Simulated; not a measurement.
# What goes wrong in a band-gap calculation: Mg2Ge (Fm-3m)

How do typical input mistakes show in the output? The test case is Mg2Ge (Fm-3m).

Main program and level: unnamed code; DFT, PBE, plane waves, PAW; PAW set soft_1.

The database entry behind the starting cell differs from later determinations by our own check (0.1 to 0.3 % short, probably kX units), so it need not match the best structure at ambient conditions.

**1. The structure**

It takes space group Fm-3m (No. 225, cubic). Conventional cell: a = 6.378 Å, b = 6.378 Å, c = 6.378 Å, α = 90.00°, β = 90.00°, γ = 90.00°. Mg has 4 Ge at 2.76 Å nearest. Nearest to Ge lie 8 Mg at 2.76 Å. Farther neighbours are not listed.

Structure file:

```cif
data_structure
_symmetry_space_group_name_H-M 'P 1'
_symmetry_Int_Tables_number 1
_cell_length_a 4.5099
_cell_length_b 4.5099
_cell_length_c 4.5099
_cell_angle_alpha 60.000
_cell_angle_beta 60.000
_cell_angle_gamma 60.000
_cell_volume 64.86
loop_
_atom_site_label
_atom_site_type_symbol
_atom_site_fract_x
_atom_site_fract_y
_atom_site_fract_z
_atom_site_occupancy
Mg1 Mg 0.25000 0.25000 0.25000 1
Mg2 Mg 0.75000 0.75000 0.75000 1
Ge3 Ge 0.00000 0.00000 0.00000 1
```

The cell and positions come from the Crystallography Open Database and are kept as given unless a step says otherwise.

**2. The sound run: PBE bands**

Levels along a band path, at the cheap level, show where the edges lie and whether the meshes to come will hold them.

input.yaml

```yaml
crystal:
  lattice:
    - [0.0, 3.189, 3.189]
    - [3.189, 0.0, 3.189]
    - [3.189, 3.189, 0.0]
  atoms:
    - { symbol: Mg, position: [0.25, 0.25, 0.25] }
    - { symbol: Mg, position: [0.75, 0.75, 0.75] }
    - { symbol: Ge, position: [0.0, 0.0, 0.0] }
kpoints:
  mp_grid: { grid: [6, 6, 6] }
  band_path:
    path:
      - [[0.0, 0.0, 0.0], [0.5, 0.0, 0.5], [0.625, 0.25, 0.625]]
      - [[0.375, 0.375, 0.75], [0.0, 0.0, 0.0], [0.5, 0.5, 0.5], [0.5, 0.25, 0.75], [0.5, 0.0, 0.5]]
    npoints: 10
hamiltonian:
  xc: pbe
  pseudopotentials: { kind: paw, paw: { folder: soft_1 } }
scf:
  occupations: { method: fermi_dirac, width: 0.02 }
  n_extra_bands: 5
output:
  eigenvalues: true
```

Command:

```
dft run input.yaml --threads 24 --pin off --max-ram 82944MiB --backend cuda --events-out ev --progress --plain --runs-dir out --devices 1 --max-vram 78GiB
```

Numbers of over 12 decimals in the logs are rounded to 6 here.

Output:

```text
scf.n_extra_bands = 5 over 17 filled bands (N_el = 34.0): the run solves 22 bands
GPUs: using 1 of 1 available (devices: 1).
Engine: dft, aarch64-unknown-linux-gnu
Pseudopotentials: kind: paw
Pseudopotential: Mg, paw, valence charge 10, recommended cutoff 420 eV (normal), soft_1/Mg.paw
Pseudopotential: Ge, paw, valence charge 14, recommended cutoff 420 eV (normal), soft_1/Ge.paw
Functional definition: PBE
  parameter kappa = 0.804
  parameter beta = 0.066725
  exchange = pbe_x(kappa = kappa, mu = beta*pi^2/3)
  correlation = pbe_c(beta = beta)
device memory: the entry about to start is reckoned to put 0.9 GiB on a device that reports 175.4 GiB free (of which the cap on the GPU budget leaves the run 78.0 GiB)
GPU FFT provider: cuFFT
GPU libraries: cuBLAS 13.8.1, cuFFT 12.4.0, cuSOLVER 12.3.2
GPU matrix products: emulated (plane waves: as basis.precision tells), large ones in fixed point in workspaces of 1.00 GiB
Crystal: 3 atoms, lattice volume = 64.862 Å³
Basis set: ecut = 420 eV, 1243 PW (Γ)
Bands: 22, of which v1, the nominal top of the filled ones, is band 17 counted from 1 (16 counted from 0)
Symmetry: 48 space group operations
Space group: Fm-3m (ITA 225), of the structure as read, at distance tolerance 4.0e-5 Å
k-points: 16 of 216
Non-local potential: Mg, projectors of the file, l = 0: 3, l = 1: 2, l = 2: 1
Non-local potential: Ge, projectors of the file, l = 0: 2, l = 1: 2, l = 2: 3, l = 3: 1
PAW form: soft (Blöchl's): semilocal exchange-correlation on the pseudo side does not see the compensation charge
PAW one-centre angular grid: Mg, 110 points (default); XC on 64 Gauss nodes
PAW one-centre angular grid: Ge, 590 points (default); XC on 64 Gauss nodes
Initial density: superposition of atomic densities (chi_scale 0.1, normalization cell, long waves kept (reshape's long-wave potential 0.00 eV rms))
Initial wavefunctions: pseudopotential atomic-orbital guess
GPU buffer pool allocated for 32768 grid points (all kernels)
GPU transforms: local potential and band sums: pruned to the plane-wave sphere, on 30×32×32
Functional: x = pbe(κ = 0.804, μ = 0.219515), c = pbe(β = 0.066725)
SCF iter   1: F=—  HF=-8143.435150 eV  |F-HF|=—  |Δ(HF+E_count)|=         —  Δρ=3.29e-2  dr2=5.59e-1  ethr=3.10e-3  ⟨swp⟩=6.1  Hψ=1651  notcnv=0
preconditioner: auto → none  [insulator: Δε(μ)=0.250 eV  Ē_g=8.097 eV  σ=0.020 eV  W_gap=1.00  n_scr=14 (ndim 8)  ℏωp=13.0 eV  f_vac=0.000  D(μ)=0.01/eV (n_scr^D=0)  ε∞_Penn≈3.6]
SCF iter   2: F=—  HF=-8143.371008 eV  |F-HF|=—  |Δ(HF+E_count)|=   6.41e-2  Δρ=1.37e-2  dr2=9.30e-2  ethr=1.64e-3  ⟨swp⟩=2.0  Hψ=701  notcnv=0
SCF iter   3: F=—  HF=-8143.392827 eV  |F-HF|=—  |Δ(HF+E_count)|=   2.18e-2  Δρ=3.11e-3  dr2=5.45e-3  ethr=2.74e-4  ⟨swp⟩=2.0  Hψ=576  notcnv=0
SCF iter   4: F=—  HF=-8143.391742 eV  |F-HF|=—  |Δ(HF+E_count)|=   1.09e-3  Δρ=1.42e-3  dr2=5.73e-4  ethr=1.60e-5  ⟨swp⟩=2.2  Hψ=706  notcnv=0
SCF iter   5: F=—  HF=-8143.392092 eV  |F-HF|=—  |Δ(HF+E_count)|=   3.49e-4  Δρ=2.69e-4  dr2=4.69e-5  ethr=1.68e-6  ⟨swp⟩=2.0  Hψ=496  notcnv=0
SCF iter   6: F=—  HF=-8143.392146 eV  |F-HF|=—  |Δ(HF+E_count)|=   5.44e-5  Δρ=2.01e-5  dr2=1.37e-7  ethr=1.38e-7  ⟨swp⟩=2.0  Hψ=496  notcnv=0
SCF iter   7: F=-8143.392146 eV  HF=-8143.392146 eV  |F-HF|=5.45e-9  |Δ(HF+E_count)|=   9.45e-8  Δρ=4.00e-6  dr2=4.09e-9  ethr=2.94e-10  ⟨swp⟩=4.1  Hψ=1276  notcnv=0
SCF 1 converged in 7 iterations: F = -8143.392146 eV  dr2 = 4.09e-9
[...]
device memory: the entry about to start is reckoned to put 1.4 GiB on a device that reports 175.5 GiB free (of which the cap on the GPU budget leaves the run 78.0 GiB)
NSCF: frozen V_eff on 62 k-points, pencils in batches of 32, up to order 100
SCF converged after 7 iterations
Free energy (F): -8143.392146 eV
Harris-Foulkes:  -8143.392146 eV  (|F-HF|=5.45e-9)
Internal energy: -8143.391996 eV  (E = F + TS)
E sigma→0 (E₀):  -8143.392071 eV
Entropy (-TS):   -0.000150 eV (-0.050 meV/atom)
Fermi energy:    6.964857 eV
--- Per-component energies (eV) ---
  E_band       = -852.472989
  E_kinetic    = 233.397852
  E_local      = -5702.461999  (includes V_loc(G=0)·N_el)
  E_nonlocal   = 607.797584
  E_hartree    = 2261.137154
  E_xc         = -124.947546
  E_vxc        = -133.953665  (∫ρ·V_xc dr)
  E_paw        = -2615.784168  (= ΣΔE_a)
  E_vpaw       = -379.527937  (= ΣTr[D̂ρ^β])
  E_aug_tail   = -0.000322  (compensation charges beyond the density's cutoff)
  E_ewald      = -2802.530551
  E_smearing   = -0.000150  (= −TS)
  E_closure    = -0.000000  (closes the sum)
  Σ components = -8143.392146   (vs F -8143.392146, Δ=0.00e0)
--- Band table (eV; the first three rows and the last of 16) ---
  k-point 0: bands = [... 13 lower, -2.8605, 6.8954, 6.8954, 6.8954, 7.9526, 9.7181, 9.7181, 9.7181, ... 1 higher]
  k-point 1: bands = [... 13 lower, -2.6313, 4.9794, 6.6430, 6.6430, 8.5231, 10.1248, 10.1248, 10.6589, ... 1 higher]
  k-point 2: bands = [... 13 lower, -2.0420, 2.9614, 6.2935, 6.2935, 8.0966, 9.9291, 9.9291, 11.9931, ... 1 higher]
  k-point 15: bands = [... 13 lower, -1.1304, 2.7458, 3.8349, 4.3210, 8.6206, 9.1945, 11.8982, 12.3479, ... 1 higher]
```

Elapsed: 1.1 s, on 1 × NVIDIA GB200 (shared by 2 runs) with 24 threads of Arm Neoverse V2, shared host; peak memory 1.1 GiB.

Numbers from this step:

```yaml
filled_bands: 17
gap: 0.1388 eV
valence_top_at: Γ
conduction_bottom_at: X
least_direct_gap: 1.057 eV
```

The gap is indirect, with the least direct gap 0.92 eV higher.

**3. Faulty input 1**

input.yaml, the sections that differ from step 2:

```yaml
kpoints:
  mp_grid: { grid: [6, 6, 6] }
  band_path:
    path:
      - [0.0, 0.0, 0.0]
      - [0.5, 0.0, 0.5]
      - [0.625, 0.25, 0.625]
      - [0.375, 0.375, 0.75]
      - [0.5, 0.5, 0.5]
      - [0.5, 0.25, 0.75]
    npoints: 1
scf:
  occupations: { method: fermi_dirac, width: 0.05 }
  n_extra_bands: 5
  max_iter: 60
total_charge: 2
# crystal, hamiltonian, output: as in step 2
```

Output:

```text
[...]
GPUs: using 1 of 1 available (devices: 1).
[...]
GPU FFT provider: cuFFT
GPU libraries: cuBLAS 13.8.1, cuFFT 12.4.0, cuSOLVER 12.3.2
[...]
Crystal: 3 atoms, lattice volume = 64.862 Å³
Basis set: ecut = 420 eV, 1243 PW (Γ)
Bands: 21, of which v1, the nominal top of the filled ones, is band 16 counted from 1 (15 counted from 0)
Symmetry: 48 space group operations
[...]
k-points: 16 of 216
[...]
GPU buffer pool allocated for 32768 grid points (all kernels)
[...]
SCF iter   1: F=—  HF=-8158.651188 eV  |F-HF|=—  |Δ(HF+E_count)|=         —  Δρ=1.81e-1  dr2=1.29e1  ethr=3.10e-3  ⟨swp⟩=5.6  Hψ=1579  notcnv=0
[...]
SCF iter  10: F=-8155.235426 eV  HF=-8155.235426 eV  |F-HF|=3.14e-8  |Δ(HF+E_count)|=   1.03e-6  Δρ=3.19e-6  dr2=4.65e-9  ethr=3.13e-10  ⟨swp⟩=5.2  Hψ=1186  notcnv=0
SCF 1 converged in 10 iterations: F = -8155.235426 eV  dr2 = 4.65e-9
[...]
NSCF: frozen V_eff on 6 k-points
SCF converged after 10 iterations
Free energy (F): -8155.235426 eV
[...]
Internal energy: -8155.216792 eV  (E = F + TS)
E sigma→0 (E₀):  -8155.226109 eV
Entropy (-TS):   -0.018634 eV (-6.211 meV/atom)
Fermi energy:    5.420802 eV
[...]
--- Band table (eV; the first three rows and the last of 16) ---
  k-point 0: bands = [... 12 lower, -17.8380, -2.8976, 6.8365, 6.8365, 6.8365, 8.3730, 10.3919, 10.3919, ... 1 higher]
  k-point 1: bands = [... 12 lower, -17.8380, -2.6992, 5.1984, 6.6345, 6.6345, 9.0316, 10.7570, 10.7570, ... 1 higher]
  k-point 2: bands = [... 12 lower, -17.8379, -2.2126, 3.3778, 6.3254, 6.3254, 8.6309, 10.7009, 10.7009, ... 1 higher]
  k-point 15: bands = [... 12 lower, -17.8373, -1.5150, 3.1799, 4.2091, 4.7697, 9.4660, 9.7490, 12.5900, ... 1 higher]
```

The job ended after 1 s (1 × NVIDIA GB200 (shared by 2 runs) with 24 threads; peak memory 1.1 GiB).

It printed:

* Fermi energy: 5.421 eV
* gap: -2.163 eV
* least direct gap: 0 eV

**Question.** What is wrong here?

The run ended normally, though the input holds a fault or crude settings.

The fault: a charged cell. The added or removed charge fills or empties states, and the cell is no longer the neutral crystal; it is another system. The gap by band count reads -2.16 eV (the bands overlap) against 0.14 eV.

**4. Faulty input 2**

Edit input.yaml of step 3 so:

```diff
@@ -24,7 +24,5 @@
 scf:
-  occupations: { method: fermi_dirac, width: 0.05 }
-  n_extra_bands: 5
-  max_iter: 60
+  occupations: { method: fermi_dirac, width: 1.5 }
+  n_extra_bands: 14
 output:
   eigenvalues: true
-total_charge: 2
```

Output:

```text
[...]
GPUs: using 1 of 1 available (devices: 1).
[...]
GPU FFT provider: cuFFT
GPU libraries: cuBLAS 13.8.1, cuFFT 12.4.0, cuSOLVER 12.3.2
[...]
Crystal: 3 atoms, lattice volume = 64.862 Å³
Basis set: ecut = 420 eV, 1243 PW (Γ)
Bands: 31, of which v1, the nominal top of the filled ones, is band 17 counted from 1 (16 counted from 0)
Symmetry: 48 space group operations
[...]
k-points: 16 of 216
[...]
GPU buffer pool allocated for 32768 grid points (all kernels)
[...]
SCF iter   1: F=—  HF=-8147.264273 eV  |F-HF|=—  |Δ(HF+E_count)|=         —  Δρ=2.79e-2  dr2=3.77e-1  ethr=3.10e-3  ⟨swp⟩=6.7  Hψ=2374  notcnv=0
[...]
SCF iter   9: F=-8147.190675 eV  HF=-8147.190675 eV  |F-HF|=2.84e-9  |Δ(HF+E_count)|=   5.77e-8  Δρ=3.27e-6  dr2=8.42e-9  ethr=2.94e-10  ⟨swp⟩=5.5  Hψ=1839  notcnv=0
SCF 1 converged in 9 iterations: F = -8147.190675 eV  dr2 = 8.42e-9
[...]
SCF converged after 9 iterations
Free energy (F): -8147.190675 eV
[...]
Internal energy: -8138.604961 eV  (E = F + TS)
E sigma→0 (E₀):  -8142.897818 eV
Entropy (-TS):   -8.585713 eV (-2861.904 meV/atom)
Fermi energy:    6.827589 eV
[...]
--- Band table (eV; the first three rows and the last of 16) ---
  k-point 0: bands = [... 13 lower, -3.1450, 6.5975, 6.5975, 6.5975, 7.7280, 9.6664, 9.6664, 9.6664, ... 10 higher]
  k-point 1: bands = [... 13 lower, -2.9253, 4.7574, 6.3649, 6.3649, 8.3769, 10.0547, 10.0547, 10.4711, ... 10 higher]
  k-point 2: bands = [... 13 lower, -2.3688, 2.8041, 6.0308, 6.0308, 7.9786, 9.8873, 9.8873, 11.9153, ... 10 higher]
  k-point 15: bands = [... 13 lower, -1.5328, 2.6147, 3.6846, 4.1759, 8.5238, 9.1121, 11.7892, 12.2335, ... 10 higher]
```

Wall time 1.3 s (1 × NVIDIA GB200 (shared by 2 runs) with 24 threads); peak memory 1.1 GiB; 1.8 s of CPU time.

It printed:

| Property | Result |
| --- | --- |
| Fermi energy | 6.828 eV |
| gap | 0.4039 eV |
| least direct gap | 1.130 eV |

Question: What is wrong here?

The run ended normally, though the input holds a fault or crude settings.

The fault: smearing of electronvolts. Such a width moves electrons across the gap and changes the density. The gap by band count reads 0.40 eV against 0.14 eV.

**5. Faulty input 3**

Edit input.yaml of step 4 so:

```diff
@@ -24,5 +24,8 @@
 scf:
-  occupations: { method: fermi_dirac, width: 1.5 }
-  n_extra_bands: 14
+  occupations: { method: fermi_dirac, width: 0.02 }
+  n_extra_bands: 5
+  max_iter: 60
 output:
   eigenvalues: true
+basis:
+  ecutwfc: 100
```

Output:

```text
Warning: basis.ecutwfc = 100 eV is below the records' recommended 420 eV, and the density's cutoff is lower with it unless basis.ecutrho_ratio is high enough to keep the records' density cutoff: compare with a run at a higher cutoff
Warning: basis.ecutrho_ratio 4 (ecutrho = 400 eV, dense FFT grid 15×15×15): the grid does not resolve the core-correction charge of Ge (measure 1.19 e/Å^2.5), Mg (0.11); warned from 0.08. The energy and each atom's force then go with where the atoms sit on the grid: [figures from the program's tests cut] If this deck is also warned that a cutoff or its ratio is below what is recommended, mend that before anything bel [...]
[...]
GPUs: using 1 of 1 available (devices: 1).
[...]
GPU FFT provider: cuFFT
GPU libraries: cuBLAS 13.8.1, cuFFT 12.4.0, cuSOLVER 12.3.2
[...]
Crystal: 3 atoms, lattice volume = 64.862 Å³
Basis set: ecut = 100 eV, 169 PW (Γ)
Bands: 22, of which v1, the nominal top of the filled ones, is band 17 counted from 1 (16 counted from 0)
Symmetry: 48 space group operations
[...]
k-points: 16 of 216
[...]
GPU buffer pool allocated for 3375 grid points (all kernels)
[...]
SCF iter   1: F=—  HF=-7854.158672 eV  |F-HF|=—  |Δ(HF+E_count)|=         —  Δρ=5.61e-1  dr2=8.73e1  ethr=3.10e-3  ⟨swp⟩=3.9  Hψ=1567  notcnv=0
[...]
SCF iter   9: F=-7743.104146 eV  HF=-7743.104146 eV  |F-HF|=2.00e-11  |Δ(HF+E_count)|=  7.46e-11  Δρ=2.38e-7  dr2=3.15e-11  ethr=2.36e-12  ⟨swp⟩=1.0  Hψ=904  notcnv=0
SCF 1 converged in 9 iterations: F = -7743.104146 eV  dr2 = 3.15e-11
[...]
SCF converged after 9 iterations
Free energy (F): -7743.104146 eV
[...]
Internal energy: -7743.102934 eV  (E = F + TS)
E sigma→0 (E₀):  -7743.103540 eV
Entropy (-TS):   -0.001213 eV (-0.404 meV/atom)
Fermi energy:    5.475934 eV
[...]
--- Band table (eV; the first three rows and the last of 16) ---
  k-point 0: bands = [... 13 lower, -5.1233, 4.5699, 5.6804, 5.6804, 5.6804, 8.7794, 8.7794, 8.7794, ... 1 higher]
  k-point 1: bands = [... 13 lower, -4.9614, 3.2271, 5.4371, 5.4371, 6.0788, 8.5710, 9.2471, 9.2471, ... 1 higher]
  k-point 2: bands = [... 13 lower, -4.5953, 1.6665, 5.0666, 5.0666, 5.5833, 9.4383, 9.4383, 10.3061, ... 1 higher]
  k-point 15: bands = [... 13 lower, -4.1159, 1.5516, 2.5958, 3.4514, 7.6047, 8.0846, 10.6910, 10.8748, ... 1 higher]
```

Elapsed: 0.98 s, on 1 × NVIDIA GB200 (shared by 2 runs) with 24 threads; peak memory 1 GiB.

It printed:

| Item | Value |
| --- | --- |
| Fermi energy | 5.476 eV |
| gap | -0.3306 eV |
| least direct gap | 0 eV |

**Question.** What is wrong here?

The run ended normally, though the input holds a fault or crude settings.

The fault: cutoff far too low. The basis can't hold the pseudo-orbitals, so levels and energy are far off. The gap by band count reads -0.33 eV (the bands overlap) against 0.14 eV.

**6. Faulty input 4**

input.yaml, the sections that differ from step 5:

```yaml
kpoints:
  mp_grid: { grid: [1, 1, 1] }
scf:
  occupations: { method: fermi_dirac, width: 0.02 }
  n_extra_bands: 5
# crystal, hamiltonian, output: as in step 5
# basis: removed
```

Output:

```text
[...]
GPUs: using 1 of 1 available (devices: 1).
[...]
GPU FFT provider: cuFFT
GPU libraries: cuBLAS 13.8.1, cuFFT 12.4.0, cuSOLVER 12.3.2
[...]
Crystal: 3 atoms, lattice volume = 64.862 Å³
Basis set: ecut = 420 eV, 1243 PW (Γ)
Bands: 22, of which v1, the nominal top of the filled ones, is band 17 counted from 1 (16 counted from 0)
Symmetry: 48 space group operations
[...]
k-points: 1
[...]
GPU buffer pool allocated for 32768 grid points (all kernels)
[...]
SCF iter   1: F=—  HF=-8131.074409 eV  |F-HF|=—  |Δ(HF+E_count)|=         —  Δρ=6.86e-2  dr2=5.07e0  ethr=3.10e-3  ⟨swp⟩=5.0  Hψ=92  notcnv=0
[...]
SCF iter   7: F=-8130.291826 eV  HF=-8130.291826 eV  |F-HF|=4.53e-8  |Δ(HF+E_count)|=   1.27e-6  Δρ=1.02e-5  dr2=3.23e-8  ethr=2.94e-10  ⟨swp⟩=5.0  Hψ=88  notcnv=0
SCF 1 converged in 7 iterations: F = -8130.291826 eV  dr2 = 3.23e-8
[...]
SCF converged after 7 iterations
Free energy (F): -8130.291826 eV
[...]
Internal energy: -8130.291826 eV  (E = F + TS)
E sigma→0 (E₀):  -8130.291826 eV
Fermi energy:    8.443372 eV
[...]
--- Band table (eV) ---
  k-point 0: bands = [... 13 lower, -1.8872, 7.8577, 7.8577, 7.8577, 9.0071, 10.1062, 10.1062, 10.1062, ... 1 higher]
```

Wall time 0.91 s (1 × NVIDIA GB200 (shared by 2 runs) with 24 threads); peak memory 0.85 GiB.

It printed:

* Fermi energy: 8.443 eV
* gap: 1.149 eV
* least direct gap: 1.149 eV

What is the fault?

The run ended normally, though the input holds a fault or crude settings.

The fault: gap read at the zone centre alone. One k point gives a poor density, and only the levels at Γ. The gap by band count reads 1.15 eV against 0.14 eV.

**7. Results**

| Quantity | Value |
| --- | --- |
| sound run | gap 0.14 eV |
| a charged cell | converged, gap -2.16 eV |
| smearing of electronvolts | converged, gap 0.40 eV |
| cutoff far too low | converged, gap -0.33 eV |
| gap read at the zone centre alone | converged, gap 1.15 eV |

In words: 4 of the 4 faulty inputs ran to the end and printed a gap: a normal exit is no proof of a sound input, and warnings, forces and pressure in the log are worth a look.

[Paths, hosts, dates, memory and timing lines, banners, echoed tables and standing remarks are left out of the program output.]

[Logs are printed without paths, hosts, clocks, repeated set-up lines and the standing remarks that a program may print on its own settings, such as how far it seeks lower states.]

[Runs of the session that timed out or met a known fault of the program may be left out.]

[Cells called generated may have been cut or substituted from an entry of the Crystallography Open Database or the Materials Project.]

[Hosts, paths, dates, database ids (printed as entryN), source tags and the programs' standing remarks are cut or masked in the printed files.]
